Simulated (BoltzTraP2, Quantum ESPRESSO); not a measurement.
# K2Te: band edges, effective masses and transport, part 5 of 7

Wanted: the gap, valleys, effective masses and constant-relaxation-time transport of K2Te.

Quantum ESPRESSO 7.5; DFT LDA, scalar-relativistic, plane waves, GBRV ultrasoft pseudopotentials.

So far, gap on the ground-state mesh (eV): step 2 (a first look on a coarse mesh) 1.96; step 3 (relaxing the structure) 2.19. The relaxed cell has a = 7.873 Å (conventional setting).

The database entry behind the starting cell differs from later determinations by our own check (0.1 to 0.3 % short, probably kX units), so it need not match the best structure at ambient conditions.

### 7. Locating the extrema

An extremum need not lie on a mesh point. Small steps around each candidate give slope and curvature, and a Newton step moves towards the true extremum.

The input, bands.in:

```
&control
  verbosity = 'high'
   calculation = 'bands'
   prefix = 'x'
   outdir = './tmp'
   pseudo_dir = './pseudo'
/
&system
  nbnd = 21
   ibrav = 0
   nat = 3
   ntyp = 2
   ecutwfc = 40.0
   ecutrho = 240.0
   occupations = 'fixed'
/
&electrons
  diago_full_acc = .true.
  diago_thr_init = 1.0d-9
   conv_thr = 1.0d-12
   mixing_beta = 0.7
   electron_maxstep = 100
/
ATOMIC_SPECIES
 K      39.0983  K.upf
 Te    127.6000  Te.upf
CELL_PARAMETERS angstrom
     0.000000000    3.936722228    3.936722228
     3.936722228    0.000000000    3.936722228
     3.936722228    3.936722228    0.000000000
ATOMIC_POSITIONS crystal
 K      0.250000000   0.250000000   0.250000000
 K      0.750000000   0.750000000   0.750000000
 Te     0.000000000   0.000000000   0.000000000
K_POINTS crystal
 19
   0.000000000  0.357142857 -0.357142857 1
   0.000000000  0.388072336 -0.326213378 1
   0.030929479  0.357142857 -0.326213378 1
   0.030929479  0.388072336 -0.357142857 1
   0.021870444  0.379013301 -0.313401969 1
  -0.021870444  0.379013301 -0.357142857 1
   0.021870444  0.400883745 -0.335272413 1
  -0.021870444  0.357142857 -0.335272413 1
   0.043740888  0.379013301 -0.335272413 1
   0.000000000  0.335272413 -0.335272413 1
   0.000000000  0.326213378 -0.388072336 1
  -0.030929479  0.357142857 -0.388072336 1
  -0.030929479  0.326213378 -0.357142857 1
  -0.021870444  0.335272413 -0.400883745 1
   0.021870444  0.335272413 -0.357142857 1
  -0.021870444  0.313401969 -0.379013301 1
   0.021870444  0.357142857 -0.379013301 1
  -0.043740888  0.335272413 -0.379013301 1
   0.000000000  0.379013301 -0.379013301 1
```

Run with:

```bash
$ OMP_NUM_THREADS=1 mpirun -n 4 pw.x -nk 4 -in bands.in > bands.out
```

Log:

```text
[banner, memory and clock lines left out]
Program PWSCF v.7.5

     Atomic positions and unit cell read from directory:
     ./tmp/x.save/

     Message from routine setup:
     using ibrav=0 with symmetry is DISCOURAGED, use correct ibrav instead

     G-vector sticks info

     bravais-lattice index     =            0
     lattice parameter (alat)  =      10.5208  a.u.
     unit-cell volume          =     823.4380 (a.u.)^3
     number of atoms/cell      =            3
     number of atomic types    =            2
     number of electrons       =        24.00
     number of Kohn-Sham states=           21
     kinetic-energy cutoff     =      40.0000  Ry
     charge density cutoff     =     240.0000  Ry
     Exchange-correlation= SLA  PZ   NOGX NOGC
                           (   1   1   0   0   0   0   0)

     celldm(1)=  10.520797  celldm(2)=   0.000000  celldm(3)=   0.000000
     celldm(4)=   0.000000  celldm(5)=   0.000000  celldm(6)=   0.000000

     crystal axes: (cart. coord. in units of alat)
               a(1) = (   0.000000   0.707107   0.707107 )
               a(2) = (   0.707107   0.000000   0.707107 )
               a(3) = (   0.707107   0.707107   0.000000 )

     reciprocal axes: (cart. coord. in units 2 pi/alat)
               b(1) = ( -0.707107  0.707107  0.707107 )
               b(2) = (  0.707107 -0.707107  0.707107 )
               b(3) = (  0.707107  0.707107 -0.707107 )

     PseudoPot. # 1 for K  read from file:
     ./pseudo/K.upf
     Pseudo is Ultrasoft + core correction, Zval =  9.0
     Using radial grid of  841 points,  6 beta functions with:
                l(1) =   0
                l(2) =   0
                l(3) =   1
                l(4) =   1
                l(5) =   2
                l(6) =   2
     Q(r) pseudized with  6 coefficients,  rinner =    1.500   1.500   1.500
                                                       1.500   1.500

     PseudoPot. # 2 for Te read from file:
     ./pseudo/Te.upf
     Pseudo is Ultrasoft + core correction, Zval =  6.0
     Using radial grid of  891 points,  5 beta functions with:
                l(1) =   0
                l(2) =   0
                l(3) =   1
                l(4) =   1
                l(5) =   2
     Q(r) pseudized with  6 coefficients,  rinner =    1.800   1.800   1.800
                                                       1.800   1.800

     atomic species   valence    mass     pseudopotential
     K                 9.00    39.09830     K ( 1.00)
     Te                6.00   127.60000     Te( 1.00)

     48 Sym. Ops., with inversion, found

   Cartesian axes

     site n.     atom                  positions (alat units)
         1        K      tau(   1) = (   0.3535534   0.3535534   0.3535534  )
         2        K      tau(   2) = (   1.0606602   1.0606602   1.0606602  )
         3        Te     tau(   3) = (   0.0000000   0.0000000   0.0000000  )

   Crystallographic axes

     site n.     atom                  positions (cryst. coord.)
         1        K      tau(   1) = (  0.2500000  0.2500000  0.2500000  )
         2        K      tau(   2) = (  0.7500000  0.7500000  0.7500000  )
         3        Te     tau(   3) = (  0.0000000  0.0000000  0.0000000  )

     number of k points=    19
                       cart. coord. in units 2pi/alat
        k(    1) = (   0.0000000  -0.5050763   0.5050763), wk =   0.1052632
        k(    2) = (   0.0437409  -0.5050763   0.5050763), wk =   0.1052632
        k(    3) = (   0.0000000  -0.4613354   0.5050763), wk =   0.1052632
        k(    4) = (   0.0000000  -0.5050763   0.5488172), wk =   0.1052632
        k(    5) = (   0.0309295  -0.4741468   0.5050763), wk =   0.1052632
        k(    6) = (   0.0309295  -0.5360058   0.5050763), wk =   0.1052632
        [...]

                       cryst. coord.
        k(    1) = (   0.0000000   0.3571429  -0.3571429), wk =   0.1052632
        k(    2) = (   0.0000000   0.3880723  -0.3262134), wk =   0.1052632
        k(    3) = (   0.0309295   0.3571429  -0.3262134), wk =   0.1052632
        k(    4) = (   0.0309295   0.3880723  -0.3571429), wk =   0.1052632
        k(    5) = (   0.0218704   0.3790133  -0.3134020), wk =   0.1052632
        k(    6) = (  -0.0218704   0.3790133  -0.3571429), wk =   0.1052632
        [...]

     Dense  grid:    51493 G-vectors     FFT dimensions: (  54,  54,  54)

     Smooth grid:    27989 G-vectors     FFT dimensions: (  45,  45,  45)

     Dynamical RAM for                 wfc:       1.13 MB

     Dynamical RAM for     wfc (w. buffer):       1.13 MB

     Dynamical RAM for           str. fact:       1.57 MB

     Dynamical RAM for           local pot:       0.00 MB

     Dynamical RAM for          nlocal pot:       2.63 MB

     Dynamical RAM for                qrad:       2.49 MB

     Dynamical RAM for          rho,v,vnew:       5.96 MB

     Dynamical RAM for           G-vectors:       3.16 MB

     Dynamical RAM for          h,s,v(r/c):       0.08 MB

     Dynamical RAM for          <psi|beta>:       0.02 MB

     Dynamical RAM for                 psi:       2.25 MB

     Dynamical RAM for                hpsi:       2.25 MB

     Dynamical RAM for                spsi:       2.25 MB

     Dynamical RAM for      wfcinit/wfcrot:       2.26 MB

     Dynamical RAM for           addusdens:      37.52 MB

     The potential is recalculated from file :
     ./tmp/x.save/charge-density

     Starting wfcs are   20 randomized atomic wfcs +    1 random wfcs

     Band Structure Calculation
     Davidson diagonalization with overlap

     Computing kpt #:     1  of     5 on this pool

     Computing kpt #:     2  of     5 on this pool

     Computing kpt #:     3  of     5 on this pool

     Computing kpt #:     4  of     5 on this pool

     Computing kpt #:     5  of     5 on this pool

     ethr =  1.00E-09,  avg # of iterations = 89.2

     End of band structure calculation

          k = 0.0000-0.5051 0.5051 (  3510 PWs)   bands (ev):

   -26.7359 -26.7323 -10.6386 -10.5470 -10.5339 -10.3896 -10.3816 -10.3335
    -6.2021   1.6103   1.8854   2.2584   5.6039   6.9452   7.9532   8.0961
     8.2792   8.8300   9.8580   9.9090  10.5464

          k = 0.0437-0.5051 0.5051 (  3513 PWs)   bands (ev):

   -26.7361 -26.7321 -10.6363 -10.5464 -10.5335 -10.3898 -10.3818 -10.3359
    -6.2034   1.6024   1.8970   2.2578   5.6188   6.9503   7.9203   8.0508
     8.3156   8.8406   9.8383   9.9140  10.5250

          k = 0.0000-0.4613 0.5051 (  3510 PWs)   bands (ev):

   -26.7347 -26.7335 -10.6331 -10.5472 -10.5202 -10.4047 -10.3827 -10.3353
    -6.2055   1.6679   1.8285   2.2565   5.6808   6.9941   7.8275   7.9685
     8.3449   8.7913   9.9168   9.9224  10.4024

          k = 0.0000-0.5051 0.5488 (  3509 PWs)   bands (ev):

   -26.7369 -26.7312 -10.6434 -10.5566 -10.5353 -10.3880 -10.3693 -10.3321
    -6.1992   1.5616   1.9388   2.2567   5.5300   6.9030   8.0844   8.1008
     8.3460   8.8692   9.7943   9.8861  10.7002

     [... levels at further points cut ...]
          k = 0.0000-0.5360 0.5360 (  3508 PWs)   bands (ev):

   -26.7374 -26.7307 -10.6453 -10.5532 -10.5438 -10.3785 -10.3723 -10.3316
    -6.1985   1.5376   1.9653   2.2583   5.5010   6.8702   8.1471   8.2217
     8.2624   8.8800   9.7706   9.8790  10.6867

     XML data file, pseudopotentials, collected wavefunctions
```

Elapsed: 10 s, on 4 MPI ranks of Arm Neoverse V2, shared host; peak memory 0.09 GiB; 42 s of CPU time.

### 8. Search between mesh points

The input, bands.in:

```
&control
  verbosity = 'high'
   calculation = 'bands'
   prefix = 'x'
   outdir = './tmp'
   pseudo_dir = './pseudo'
/
&system
  nbnd = 21
   ibrav = 0
   nat = 3
   ntyp = 2
   ecutwfc = 40.0
   ecutrho = 240.0
   occupations = 'fixed'
/
&electrons
  diago_full_acc = .true.
  diago_thr_init = 1.0d-9
   conv_thr = 1.0d-12
   mixing_beta = 0.7
   electron_maxstep = 100
/
ATOMIC_SPECIES
 K      39.0983  K.upf
 Te    127.6000  Te.upf
CELL_PARAMETERS angstrom
     0.000000000    3.936722228    3.936722228
     3.936722228    0.000000000    3.936722228
     3.936722228    3.936722228    0.000000000
ATOMIC_POSITIONS crystal
 K      0.250000000   0.250000000   0.250000000
 K      0.750000000   0.750000000   0.750000000
 Te     0.000000000   0.000000000   0.000000000
K_POINTS crystal
 19
   0.000000000  0.362283913 -0.362283913 1
   0.000000000  0.372593739 -0.351974087 1
   0.010309826  0.362283913 -0.351974087 1
   0.010309826  0.372593739 -0.362283913 1
   0.007290148  0.369574061 -0.347703617 1
  -0.007290148  0.369574061 -0.362283913 1
   0.007290148  0.376864209 -0.354993765 1
  -0.007290148  0.362283913 -0.354993765 1
   0.014580296  0.369574061 -0.354993765 1
   0.000000000  0.354993765 -0.354993765 1
   0.000000000  0.351974087 -0.372593739 1
  -0.010309826  0.362283913 -0.372593739 1
  -0.010309826  0.351974087 -0.362283913 1
  -0.007290148  0.354993765 -0.376864209 1
   0.007290148  0.354993765 -0.362283913 1
  -0.007290148  0.347703617 -0.369574061 1
   0.007290148  0.362283913 -0.369574061 1
  -0.014580296  0.354993765 -0.369574061 1
   0.000000000  0.369574061 -0.369574061 1
```

Log:

```text
[banner, memory and clock lines left out]
Program PWSCF v.7.5

     Atomic positions and unit cell read from directory:
     ./tmp/x.save/

     Message from routine setup:
     using ibrav=0 with symmetry is DISCOURAGED, use correct ibrav instead

     G-vector sticks info

     bravais-lattice index     =            0
     lattice parameter (alat)  =      10.5208  a.u.
     unit-cell volume          =     823.4380 (a.u.)^3
     number of atoms/cell      =            3
     number of atomic types    =            2
     number of electrons       =        24.00
[...]
8.2799   8.8436   9.8344   9.9033  10.5971

          k =-0.0000-0.4978 0.5123 (  3510 PWs)   bands (ev):

[...]
8.2879   8.8302   9.8577   9.9087  10.5472

          k =-0.0000-0.5123 0.5269 (  3506 PWs)   bands (ev):

[...]
8.2824   8.8547   9.8153   9.8956  10.6521

     [... levels at further points cut ...]
          k =-0.0000-0.5227 0.5227 (  3508 PWs)   bands (ev):

   -26.7368 -26.7314 -10.6425 -10.5506 -10.5397 -10.3832 -10.3762 -10.3324
    -6.1998   1.5682   1.9306   2.2584   5.5438   6.9048   8.0619   8.1650
     8.2690   8.8592   9.8070   9.8929  10.6717

     XML data file, pseudopotentials, collected wavefunctions
```

It took 10 s on 4 MPI ranks; peak memory 0.09 GiB; 41 s of CPU time.

(Continued in part 6 of 7.)

[Launcher and loader lines and one remark on files are left out of these logs.]

[Logs are printed without paths, hosts, clocks, repeated set-up lines and the standing remarks that a program may print on its own settings, such as how far it seeks lower states.]

[Hosts, paths, dates, database ids (printed as entryN), source tags and the programs' standing remarks are cut or masked in the printed files.]
